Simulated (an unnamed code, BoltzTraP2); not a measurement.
# Band extrema and thermoelectric coefficients of CaGaSiH, part 4 of 4

Wanted: the gap, valleys, effective masses and constant-relaxation-time transport of CaGaSiH.

unnamed code; DFT PBEsol, scalar-relativistic, plane waves, PAW.

So far, gap on the ground-state mesh (eV): step 2 (a first look on a coarse mesh) 0.151; step 3 (run at the given cell) 0.167; step 4 (band mesh and path) 0.167; step 5 (curvature at the band edges) 0.167. Also hole density-of-states mass at 300 K (m_e): step 6 (transport from the interpolated bands) 0.298.

**7. BoltzTraP2**

A public code on the same bands checks the own sums.

This step: DFT PBEsol, scalar-relativistic, plane waves, PAW; rigid bands, constant relaxation time (BoltzTraP2 26.3.1).

Launch:

```sh
$ btp2 -vv -n 2 interpolate -m 5 -e -0.1 -E 0.1 boltztrap.boltztrap
$ btp2 -vv -n 2 integrate interpolation.bt2 250:800:250
```

Numbers of over 12 decimals in the logs are rounded to 6 here.

The log of the run:

```text
[... loader messages cut ...]
INFO    │ successfully loaded a VASP calculation
INFO    │ Fermi energy: 0.295698
INFO    │ Number of independent second-order linear response tensors: 2
INFO    │ Nvalence (before BANDANA) = 28.0
INFO    │ BANDANA output
INFO    │ 11 0.108023 0.280635 True
INFO    │ 12 0.144263 0.280635 True
INFO    │ 13 0.209466 0.292637 True
INFO    │ 14 0.298783 0.377623 True
INFO    │ 15 0.334085 0.421453 True
INFO    │ 16 0.342816 0.427282 True
INFO    │ 17 0.374852 0.451255 True
INFO    │ 18 0.376549 0.458707 True
INFO    │ Nvalence (after BANDANA chops off low and high lying bands) = 6.0
INFO    │ there are 394 irreducible k points in the input
INFO    │ 1970 irreducible k points have been requested
INFO    │ 12 unique rotations
INFO    │ 23640 total k points in the sphere
INFO    │ 2113 irreducible k points have been generated
INFO    │ the interpolation took 0.404 s
INFO    │ about to save the results to <dir>
INFO    │ saving the results took 0.0771 s
INFO    │ successfully loaded a BT2 calculation
INFO    │ Fermi energy: 0.295698
INFO    │ sucessfully loaded interpolation.bt2
INFO    │ rebuilding the bands took 0.346 s
INFO    │ computing the DOS took 0.189 s
INFO    │ smoothing the DOS took 0.000631 s
INFO    │ Temperatures: [250. 500. 750.]
INFO    │ Fermi level from DFT: 0.295698
INFO    │ Refined Fermi level: 0.295641
INFO    │ Intrinsic chemical potential for each T: [0.29498058 0.29423686 0.29354934]
INFO    │ Chemical potentials: [0.1299317  0.13032719 0.13072268 0.13111817 0.13151366 0.13190915
INFO    │  ...
INFO    │ computing the FD moments took 0.21 s
INFO    │ trace output file: interpolation.trace
INFO    │ conductivity/seebeck output file: interpolation.condtens
INFO    │ Hall coefficient output file: interpolation.halltens
INFO    │ JSON output file: interpolation.btj
```

Elapsed: 4.5 s, on 2 threads of Arm Neoverse V2, shared host; peak memory 0.54 GiB.

Resolved: 1.6 or more steps of the interpolation mesh to the thermal or Fermi wavevector, and some 400 points in the thermal shell; interpolated between the rows of .condtens and .halltens to the stated doping; y agrees with x. Transport, by row:

```
T (K)  doping (cm^-3, + holes)  mu - E_VBM (eV)  S x (uV/K)  S z (uV/K)  sigma/tau x (1/(Ω m s))  sigma/tau z (1/(Ω m s))  kappa_e/tau x (W/(m K s))  kappa_e/tau z (W/(m K s))  R_H xyz, B along z (cm³/C)  resolved by the mesh
  250                 -1.00e21           0.4494       -32.8       -50.2                  1.06e20                  3.50e19                    6.21e14                    2.30e14                    -0.00336                    no
  250                 -3.00e20           0.3039       -70.2       -69.3                  3.68e19                  8.48e18                    2.09e14                    5.49e13                     -0.0117                    no
  250                 -1.00e20            0.232      -113.2      -107.8                  1.36e19                  3.26e18                    6.74e13                    1.73e13                     -0.0327                    no
  250                 -3.00e19           0.1871      -220.1      -181.5                  4.00e18                  1.13e18                    1.53e13                    5.65e12                      -0.115                    no
  250                 -1.00e19           0.1566      -324.3        -261                  1.20e18                  4.03e17                    4.50e12                    2.01e12                       -0.41                    no
  250                 -1.00e18            0.104      -505.7      -394.9                  1.15e17                  4.51e16                    1.10e12                    8.34e11                       -4.28                    no
  250                  1.00e18           0.0217       278.1       286.9                  8.37e16                  9.02e16                    1.31e12                    7.91e11                        5.92                    no
  250                  1.00e19          -0.0461       161.1       138.9                  7.53e17                  8.24e17                    4.27e12                    3.54e12                       0.638                    no
  250                  3.00e19          -0.0977          95        81.8                  2.14e18                  1.86e18                    1.35e13                    1.19e13                       0.205                    no
  250                  1.00e20          -0.1908        51.6        46.8                  6.48e18                  4.38e18                    4.60e13                    3.28e13                      0.0611                    no
  250                  3.00e20           -0.336        51.3          34                  1.97e19                  1.12e19                    1.19e14                    7.52e13                      0.0186                    no
  250                  1.00e21          -0.5562        22.3         3.1                  6.17e19                  3.45e19                    3.92e14                    1.67e14                      0.0096                    no
  500                 -1.00e21           0.4413       -60.7       -94.9                  1.03e20                  3.71e19                    1.14e15                    4.46e14                     -0.0034                    no
  500                 -3.00e20           0.2909      -118.7      -142.6                  3.58e19                  9.19e18                    3.64e14                    1.21e14                     -0.0115                    no
  500                 -1.00e20           0.2076      -193.4      -199.5                  1.26e19                  3.15e18                    1.21e14                    4.12e13                     -0.0344                    no
  500                 -3.00e19           0.1425      -285.9      -266.5                  3.88e18                  1.03e18                    4.36e13                    2.01e13                      -0.112                    no
  500                 -1.00e19           0.0953      -332.3      -234.1                  1.49e18                  4.53e17                    3.87e13                    2.42e13                      -0.265                    no
  500                 -1.00e18           0.0503      -217.9        10.8                  7.34e17                  3.44e17                    5.81e13                    2.81e13                      -0.232                    no
  500                  1.00e18           0.0359      -125.2        89.7                  6.72e17                  3.78e17                    6.16e13                    2.57e13                     -0.0579                    no
  500                  1.00e19           -0.014         140       184.3                  9.13e17                  7.42e17                    4.59e13                    1.68e13                       0.366                    no
  500                  3.00e19           -0.076       166.1       145.9                  2.18e18                  1.77e18                    3.59e13                    2.11e13                       0.193                    no
  500                  1.00e20          -0.1788       112.4        92.6                  6.87e18                  4.67e18                    8.38e13                    5.56e13                      0.0593                    no
  500                  3.00e20          -0.3245        78.6          67                  1.99e19                  1.15e19                    2.54e14                    1.43e14                      0.0222                   yes
  500                  1.00e21          -0.5496        50.2        41.5                  6.32e19                  3.12e19                    7.94e14                    3.70e14                      0.0103                   yes
  750                 -1.00e21           0.4279       -87.6      -129.8                  9.86e19                  3.83e19                    1.53e15                    6.65e14                    -0.00343                    no
  750                 -3.00e20           0.2679      -159.4      -197.5                  3.40e19                  9.98e18                    4.95e14                    2.01e14                     -0.0115                    no
  750                 -1.00e20           0.1695      -235.3      -252.2                  1.21e19                  3.41e18                    2.08e14                    1.01e14                     -0.0332                   yes
  750                 -3.00e19            0.091      -272.4      -211.3                  4.59e18                  1.46e18                    1.90e14                    1.13e14                     -0.0756                    no
  750                 -1.00e19           0.0501      -222.6       -88.1                  3.00e18                  1.17e18                    2.38e14                    1.26e14                     -0.0758                    no
  750                 -1.00e18           0.0274      -157.2        -4.5                  2.58e18                  1.17e18                    2.62e14                    1.23e14                      -0.045                    no
  750                  1.00e18           0.0221      -138.3        13.4                  2.52e18                  1.18e18                    2.66e14                    1.21e14                     -0.0338                    no
  750                  1.00e19          -0.0021       -46.1        82.9                  2.41e18                  1.32e18                    2.69e14                    1.08e14                      0.0177                    no
  750                  3.00e19          -0.0502        99.4       145.2                  2.91e18                  1.90e18                    2.24e14                    8.38e13                      0.0969                   yes
  750                  1.00e20          -0.1571       150.9       132.7                  6.98e18                  4.53e18                    1.77e14                    9.29e13                      0.0602                    no
  750                  3.00e20          -0.3072       113.7        96.9                  2.00e19                  1.13e19                    3.81e14                    2.08e14                      0.0248                   yes
  750                  1.00e21          -0.5375        74.1        66.1                  6.31e19                  3.05e19                    1.14e15                    5.71e14                      0.0104                   yes
```

**8. What came out**

```yaml
gap: 0.167 eV, indirect
valence_band_maximum: A
conduction_band_minimum: M
electron_masses_m: 0.129, 0.278, 2.65
electron_valleys: 3
hole_masses_m: 0.254, 0.32, 0.32
seebeck_coefficient_at_300_k_n_type_1e19_cm_minus3_x_y_z: -317, -317, -289 µV/K
seebeck_coefficient_at_300_k_p_type_1e19_cm_minus3_x_y_z: 173, 173, 155 µV/K
```

In words: CaGaSiH has an indirect gap of 0.17 eV at this level, from A to M, with conductivity masses of 0.26 mₑ (from the curvature) for electrons and 0.29 mₑ for holes. The conduction valley is strongly anisotropic: its heaviest mass is 21 times its lightest. A second conduction valley lies only 0.182 eV higher and fills at high doping or temperature. At 1e20 cm⁻³ and 300 K the power factor over τ is larger for electrons, by a factor of 6.9; equal relaxation times are assumed, which favours heavy bands. At low doping and high temperature, carriers excited across this gap cut the Seebeck coefficient and raise the Lorenz number. Semilocal functionals usually give gaps that are too small, and light masses that are too light along with them. Spin–orbit coupling is left out, which can shift and split bands of the heavier elements. The cell is held at the given size, where this functional leaves a pressure of -2.3 GPa; gaps, masses and elastic constants belong to that cell.

[Launcher and loader lines and one remark on files are left out of these logs.]

[Logs are printed without paths, hosts, clocks, repeated set-up lines and the standing remarks that a program may print on its own settings, such as how far it seeks lower states.]

[Hosts, paths, dates, database ids (printed as entryN), source tags and the programs' standing remarks are cut or masked in the printed files.]
